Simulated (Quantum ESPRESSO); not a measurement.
## The (100) face of fcc Sr (6-atom slab): surface electronic structure

Wanted: the bands by layer, the work function or ionisation potential, and valence spectra of the (100) face of fcc Sr (6-atom slab).

Main program and level: Quantum ESPRESSO 7.5; DFT, PBEsol, plane waves, ultrasoft GBRV pseudopotentials, scalar-relativistic.

### Step 1. The starting structure

The cell holds 6 atoms: 6 Sr. Cell: a = 4.303 Å, b = 6.085 Å, c = 28.212 Å, α = 90.0°, β = 90.0°, γ = 135.0°. It derives from Sr. How the cell was made: stoichiometric; both faces alike. Regions: L1, 1 atom (1 Sr); L2, 1 atom (1 Sr); L3, 1 atom (1 Sr); rest, 3 atoms (3 Sr). Vacuum lies along c.

### Step 2. Relaxing the atoms

Levels and vacuum steps follow bond lengths, so the atoms are relaxed first. 2 atoms are held to stand for the bulk.

Contents of relax.in:

```
&control
  calculation = 'relax'
  prefix = 'pes'
  outdir = './tmp'
  pseudo_dir = './pp'
  tprnfor = .true.
  nstep = 45
  forc_conv_thr = 0.00117
/
&system
  ibrav = 0
  nat = 6
  ntyp = 1
  ecutwfc = 40.0
  ecutrho = 200.0
  occupations = 'smearing'
  nbnd = 38
  smearing = 'fd'
  degauss = 0.00367
/
&electrons
  conv_thr = 3.6e-08
  mixing_beta = 0.3
  electron_maxstep = 120
  mixing_mode = 'local-TF'
/
&ions
/
ATOMIC_SPECIES
Sr 87.6200 sr_pbesol_v1.uspp.F.UPF
CELL_PARAMETERS angstrom
 4.302532632 0.000000000 0.000000000
 -4.302532632 4.302532632 0.000000000
 0.000000000 0.000000000 28.211750000
ATOMIC_POSITIONS crystal
Sr 1.000000000 1.000000000 0.769599546
Sr 1.000000000 0.500000000 0.661759728
Sr 1.000000000 1.000000000 0.553919909 0 0 0
Sr 1.000000000 0.500000000 0.446080091 0 0 0
Sr 1.000000000 1.000000000 0.338240272
Sr 1.000000000 0.500000000 0.230400454
K_POINTS automatic
10 10 1 0 0 0
```

Run with:

```sh
$ OMP_NUM_THREADS=1 mpirun -n 4 pw.x -nk 4 -in relax.in > relax.out
```

Log:

```text
Program PWSCF v.7.5 starts

     This program is part of the open-source Quantum ESPRESSO suite
     for quantum simulation of materials; please cite
         "P. Giannozzi et al., J. Phys.:Condens. Matter 21 395502 (2009);
         "P. Giannozzi et al., J. Phys.:Condens. Matter 29 465901 (2017);
         "P. Giannozzi et al., J. Chem. Phys. 152 154105 (2020);
          URL
     in publications or presentations arising from this work. More details at

     Parallel version (MPI & OpenMP), running on       4 processor cores
     Number of MPI processes:                 4
     Threads/MPI process:                     1

     MPI processes distributed on     1 nodes
     18759 MiB available memory on the printing compute node when the environment starts

     Current dimensions of program PWSCF are:
     Max number of different atomic species (ntypx) = 10
     Max number of k-points (npk) =  40000
     Max angular momentum in pseudopotentials (lmaxx) =  4
     Message from routine setup:
     using ibrav=0 with symmetry is DISCOURAGED, use correct ibrav instead

     K-points division:     npool     =       4
     Subspace diagonalization in iterative solution of the eigenvalue problem:
     a serial algorithm will be used

     G-vector sticks info
     --------------------
     sticks:   dense  smooth     PW     G-vecs:    dense   smooth      PW
     Sum        1049     845    241               168239   120547   19261

     Using Slab Decomposition

     bravais-lattice index     =            0
     lattice parameter (alat)  =       8.1306  a.u.
     unit-cell volume          =    3524.3171 (a.u.)^3
     number of atoms/cell      =            6
     number of atomic types    =            1
     number of electrons       =        60.00
     number of Kohn-Sham states=           38
     kinetic-energy cutoff     =      40.0000  Ry
     charge density cutoff     =     200.0000  Ry
     scf convergence threshold =      3.6E-08
     mixing beta               =       0.3000
     number of iterations used =            8  local-TF  mixing
     energy convergence thresh.=      1.0E-04
     force convergence thresh. =      1.2E-03
     Exchange-correlation= SLA  PW   PSX  PSC
                           (   1   4  10   8   0   0   0)
     nstep                     =           45

     celldm(1)=   8.130608  celldm(2)=   0.000000  celldm(3)=   0.000000
     celldm(4)=   0.000000  celldm(5)=   0.000000  celldm(6)=   0.000000

     crystal axes: (cart. coord. in units of alat)
               a(1) = (   1.000000   0.000000   0.000000 )
               a(2) = (  -1.000000   1.000000   0.000000 )
               a(3) = (   0.000000   0.000000   6.557010 )

     reciprocal axes: (cart. coord. in units 2 pi/alat)
               b(1) = (  1.000000  1.000000 -0.000000 )
[...]
k = 0.4000 0.4000 0.0000 ( 15108 PWs)   bands (ev):

[...]
k = 0.4000 0.5000 0.0000 ( 15088 PWs)   bands (ev):

[...]
2.7613   2.7613   2.8486   2.8486   3.1435   3.1435

          k =-0.5000-0.5000 0.0000 ( 15096 PWs)   bands (ev):

[...]
-16.2092 -16.2092 -16.1319 -16.1319 -16.1300 -16.1300 -16.0970 -16.0970
     1.8255   1.8255   2.0535   2.0535   2.3562   2.3562   2.7246   2.7246
     2.7612   2.7612   2.8788   2.8788   3.0994   3.0994

     the Fermi energy is     2.3627 ev

!    total energy              =    -420.28713850 Ry
[...]
smearing contrib. (-TS)   =      -0.00513823 Ry
     internal energy E=F+TS    =    -420.28200027 Ry

     The total energy is F=E-TS. E is the sum of the following terms:
     one-electron contribution =    -971.07343461 Ry
     hartree contribution      =     485.01938450 Ry
     xc contribution           =    -107.85663776 Ry
     ewald contribution        =     173.62868760 Ry

     convergence has been achieved in  11 iterations

[...]
Forces acting on atoms (cartesian axes, Ry/au):

[...]
atom    5 type  1   force =     0.00000000    0.00000000    0.00393486
     atom    6 type  1   force =     0.00000000    0.00000000    0.00084927

     Total force =     0.005693     Total SCF correction =     0.000019
     Energy error            =      5.0E-05 Ry
     Gradient error          =      3.9E-03 Ry/Bohr

     number of scf cycles    =  10
     number of bfgs steps    =   9

     energy             old  =    -420.2870887834 Ry
     energy             new  =    -420.2871384973 Ry

     CASE: energy            _new < energy            _old

     new trust radius        =       0.0267586376 bohr
     new conv_thr            =       0.0000000004 Ry

ATOMIC_POSITIONS (crystal)
[...]
Sr               1.0000000000        1.0000000000        0.5539199090    0   0   0
Sr               1.0000000000        0.5000000000        0.4460800910    0   0   0
Sr               1.0000000000        1.0000000000        0.3371449786
Sr               1.0000000000        0.5000000000        0.2355016969

     XML data file
     NEW-OLD atomic charge density approx. for the potential

     Check: negative core charge=   -0.000001

[...]
per-process dynamical memory:   187.7 Mb

     Self-consistent Calculation

[...]
Threshold (ethr) on eigenvalues was too large:
     Diagonalizing with lowered threshold

[...]
ethr =  7.78E-08,  avg # of iterations =  3.3

     negative rho (up, down):  3.951E-01 0.000E+00

     total cpu time spent up to now is      990.1 secs

     total energy              =    -420.28720229 Ry
     estimated scf accuracy    <       0.00007335 Ry

     iteration #  2     ecut=    40.00 Ry     beta= 0.30
     Davidson diagonalization with overlap
     ethr =  1.22E-07,  avg # of iterations =  1.0

     negative rho (up, down):  3.952E-01 0.000E+00

     total cpu time spent up to now is      998.1 secs

     total energy              =    -420.28719543 Ry
     estimated scf accuracy    <       0.00004683 Ry

     iteration #  3     ecut=    40.00 Ry     beta= 0.30
     Davidson diagonalization with overlap
     ethr =  7.80E-08,  avg #
```

It took 26 min on 4 MPI ranks of Intel Xeon Platinum 8259CL at 2.50GHz (Skylake/Cascade Lake), shared host.

The run was cut off at its time limit.

(Continued in part 2 of 6.)

[Logs are printed without paths, hosts, clocks, repeated set-up lines and the standing remarks that a program may print on its own settings, such as how far it seeks lower states.]

[Hosts, paths, dates, database ids (printed as entryN), source tags and the programs' standing remarks are cut or masked in the printed files.]

[Maps of the electrostatic potential energy from the unnamed code leave out the sawtooth potential of an applied field or a dipole correction, so their vacuum need not be flat; work functions include it.]
